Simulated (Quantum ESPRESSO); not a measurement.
# SnS: valence-band photoemission, part 6 of 16

What would valence photoemission of SnS look like, and what sets its shape?

What experiments report for this system:
- Spin–orbit splitting, Sn 3d core-level splitting (3d3/2 - 3d5/2): 8.5 eV (XPS, Al Kalpha; single crystal exfoliated in UHV; 300 K; atomic-like core-level splitting, not a band splitting). “Linear dichroism of the optical properties of SnS and SnSe van der Waals crystals”, 2024, arxiv:2409.17412.

Quantum ESPRESSO 7.5; DFT, PBEsol, plane waves, ultrasoft GBRV pseudopotentials, scalar-relativistic (the session's first sound run).

So far. Step 5 (The base run: bands): The path shows an indirect gap of 0.74 eV (valence top between Γ and Z, conduction bottom between Y and Γ). The least direct gap is 0.85 eV. Step 6 (With spin–orbit coupling: self-consistent run): The run ends at a pressure of -0.58 GPa, with forces up to 0.076 eV/Å.

## 7. With spin–orbit coupling: bands

Level of this step: DFT, PBEsol, plane waves, norm-conserving PseudoDojo pseudopotentials, with spin-orbit coupling (Quantum ESPRESSO).

File bands.in:

```
&control
  calculation = 'bands'
  prefix = 'pes'
  outdir = './tmp'
  pseudo_dir = './pp'
  verbosity = 'high'
/
&system
  ibrav = 0
  nat = 8
  ntyp = 2
  ecutwfc = 72.0
  ecutrho = 288.0
  occupations = 'smearing'
  nbnd = 120
  smearing = 'fd'
  degauss = 0.00147
  noncolin = .true.
  lspinorb = .true.
/
&electrons
  conv_thr = 4.8e-08
  mixing_beta = 0.5
  electron_maxstep = 120
  diago_full_acc = .true.
/
ATOMIC_SPECIES
Sn 118.7100 Sn.upf
S 32.0600 S.upf
CELL_PARAMETERS angstrom
 11.200000000 0.000000000 0.000000000
 0.000000000 3.987000000 0.000000000
 0.000000000 0.000000000 4.334000000
ATOMIC_POSITIONS crystal
Sn 0.880600000 0.750000000 0.880200000
Sn 0.619400000 0.250000000 0.380200000
Sn 0.380600000 0.750000000 0.619800000
Sn 0.119400000 0.250000000 0.119800000
S 0.149200000 0.750000000 0.520700000
S 0.350800000 0.250000000 0.020700000
S 0.649200000 0.750000000 0.979300000
S 0.850800000 0.250000000 0.479300000
K_POINTS crystal
91
 0.00000000 0.00000000 0.00000000 1
 0.05000000 0.00000000 0.00000000 1
 0.10000000 0.00000000 0.00000000 1
 0.15000000 0.00000000 0.00000000 1
 0.20000000 0.00000000 0.00000000 1
 0.25000000 0.00000000 0.00000000 1
 ! [... 83 more points ...]
 0.00000000 0.05000000 0.50000000 1
 0.00000000 0.00000000 0.50000000 1
```

Run with:

```bash
OMP_NUM_THREADS=1 mpirun -n 4 pw.x -nk 4 -in bands.in > bands.out
```

What it wrote:

```text
[banner, memory and clock lines left out]
Program PWSCF v.7.5 starts

          URL

     Atomic positions and unit cell read from directory:
     ./tmp/pes.save/

     Message from routine setup:
     using ibrav=0 with symmetry is DISCOURAGED, use correct ibrav instead

     G-vector sticks info

     bravais-lattice index     =            0
     lattice parameter (alat)  =      21.1649  a.u.
     unit-cell volume          =    1306.0198 (a.u.)^3
     number of atoms/cell      =            8
     number of atomic types    =            2
     number of electrons       =        80.00
     number of Kohn-Sham states=          120
     kinetic-energy cutoff     =      72.0000  Ry
     charge density cutoff     =     288.0000  Ry
     Exchange-correlation= PBESOL
                           (   1   4  10   8   0   0   0)
     Non magnetic calculation with spin-orbit

     celldm(1)=  21.164933  celldm(2)=   0.000000  celldm(3)=   0.000000
     celldm(4)=   0.000000  celldm(5)=   0.000000  celldm(6)=   0.000000

     crystal axes: (cart. coord. in units of alat)
               a(1) = (   1.000000   0.000000   0.000000 )
               a(2) = (   0.000000   0.355982   0.000000 )
               a(3) = (   0.000000   0.000000   0.386964 )

     reciprocal axes: (cart. coord. in units 2 pi/alat)
               b(1) = (  1.000000  0.000000  0.000000 )
               b(2) = (  0.000000  2.809130  0.000000 )
               b(3) = (  0.000000  0.000000  2.584218 )

     PseudoPot. # 1 for Sn read from file:
     ./pp/Sn.upf
     Pseudo is Norm-conserving + core correction, Zval = 14.0
     Generated using ONCVPSP code by D. R. Hamann
     Using radial grid of 1648 points, 10 beta functions with:
                l(1) =   0
                l(2) =   0
                l(3) =   1
[...]
PseudoPot. # 2 for S  read from file:
     ./pp/S.upf
     Pseudo is Norm-conserving + core correction, Zval =  6.0
     Generated using ONCVPSP code by D. R. Hamann
     Using radial grid of 1146 points, 10 beta functions with:
[...]
l(9) =   2
               l(10) =   2

     atomic species   valence    mass     pseudopotential
     Sn               14.00   118.71000     Sn( 1.00)
     S                 6.00    32.06000     S ( 1.00)

      8 Sym. Ops., with inversion, found ( 6 have fractional translation)

                                    s                        frac. trans.

      isym =  1     identity

 cryst.   s( 1) = (     1          0          0      )
                  (     0          1          0      )
                  (     0          0          1      )

 cart.    s( 1) = (  1.0000000  0.0000000  0.0000000 )
                  (  0.0000000  1.0000000  0.0000000 )
[...]
isym =  2     180 deg rotation - cart. axis [0,0,1]

 cryst.   s( 2) = (    -1          0          0      )    f =(  0.5000000 )
[...]
cart.    s( 6) = (  1.0000000  0.0000000  0.0000000 )    f =(  0.5000000 )
[...]
isym =  7     inv. 180 deg rotation - cart. axis [0,1,0]

 cryst.   s( 7) = (     1          0          0      )    f =(  0.0000000 )
[...]
cart.    s( 7) = (  1.0000000  0.0000000  0.0000000 )    f =(  0.0000000 )
[...]
isym =  8     inv. 180 deg rotation - cart. axis [1,0,0]

 cryst.   s( 8) = (    -1          0          0      )    f =(  0.5000000 )
[...]
cart.    s( 8) = ( -1.0000000  0.0000000  0.0000000 )    f =(  0.5000000 )
                  (  0.0000000  1.0000000  0.0000000 )       (  0.1779911 )
                  (  0.0000000  0.0000000  1.0000000 )       (  0.1934821 )

   Cartesian axes

     site n.     atom                  positions (alat units)
         1        Sn     tau(   1) = (   0.8806000   0.2669866   0.3406060  )
         2        Sn     tau(   2) = (   0.6194000   0.0889955   0.1471238  )
         3        Sn     tau(   3) = (   0.3806000   0.2669866   0.2398405  )
[...]
5        S      tau(   5) = (   0.1492000   0.2669866   0.2014923  )
         6        S      tau(   6) = (   0.3508000   0.0889955   0.0080102  )
         7        S      tau(   7) = (   0.6492000   0.2669866   0.3789541  )
[...]
Crystallographic axes

     site n.     atom                  positions (cryst. coord.)
[...]
3        Sn     tau(   3) = (  0.3806000  0.7500000  0.6198000  )
         4        Sn     tau(   4) = (  0.1194000  0.2500000  0.1198000  )
[...]
7        S      tau(   7) = (  0.6492000  0.7500000  0.9793000  )
         8        S      tau(   8) = (  0.8508000  0.2500000  0.4793000  )

     number of k points=    91  Fermi-Dirac smearing, width (Ry)=  0.0015
                       cart. coord. in units 2pi/alat
        k(    1) = (   0.0000000   0.0000000   0.0000000), wk =   0.0109890
        k(    2) = (   0.0500000   0.0000000   0.0000000), wk =   0.0109890
        k(    3) = (   0.1000000   0.0000000   0.0000000), wk =   0.0109890
[...]
cryst. coord.
[...]
k(   90) = (   0.0000000   0.0500000   0.5000000), wk =   0.0109890
        k(   91) = (   0.0000000   0.0000000   0.5000000), wk =   0.0109890

     Dense  grid:   107779 G-vectors     FFT dimensions: ( 120,  48,  48)

     Dynamical RAM for                 wfc:      49.34 MB

     Dynamical RAM for     wfc (w. buffer):      49.34 MB

     Dynamical RAM for           str. fact:       3.29 MB

     Dynamical RAM for           local pot:       0.00 MB

     Dynamical RAM for          nlocal pot:      55.92 MB

     Dynamical RAM for                qrad:       7.14 MB

     Dynamical RAM for          rho,v,vnew:      45.05 MB

     Dynamical RAM for           G-vectors:       6.99 MB

     Dynamical RAM for          h,s,v(r/c):       2.64 MB

     Dynamical RAM for          <psi|beta>:       1.00 MB

     Dynamical RAM for                 psi:      98.69 MB

     Dynamical RAM for                hpsi:      98.69 MB

     Dynamical RAM for      wfcinit/wfcrot:      74.35 MB

     The potential is recalculated from file :
     ./tmp/pes.save/charge-density

     Starting wfcs are  104 randomized atomic wfcs +   16 random wfcs

     Band Structure Calculation
     Davidson diagonalization with overlap

     Computing kpt #:     1  of    23 on this pool
```

Elapsed: 20 s, on 4 MPI ranks of Arm Neoverse V2, shared host.

The run was cut off at its time limit.

(Part 6 of 16 ends here.)

[Logs are printed without paths, hosts, clocks, repeated set-up lines and the standing remarks that a program may print on its own settings, such as how far it seeks lower states.]

[Hosts, paths, dates, database ids (printed as entryN), source tags and the programs' standing remarks are cut or masked in the printed files.]

[Maps of the electrostatic potential energy from the unnamed code leave out the sawtooth potential of an applied field or a dipole correction, so their vacuum need not be flat; work functions include it.]

[Peak lists hold at most the 14 tallest peaks of each spectrum; further lines can be left out.]
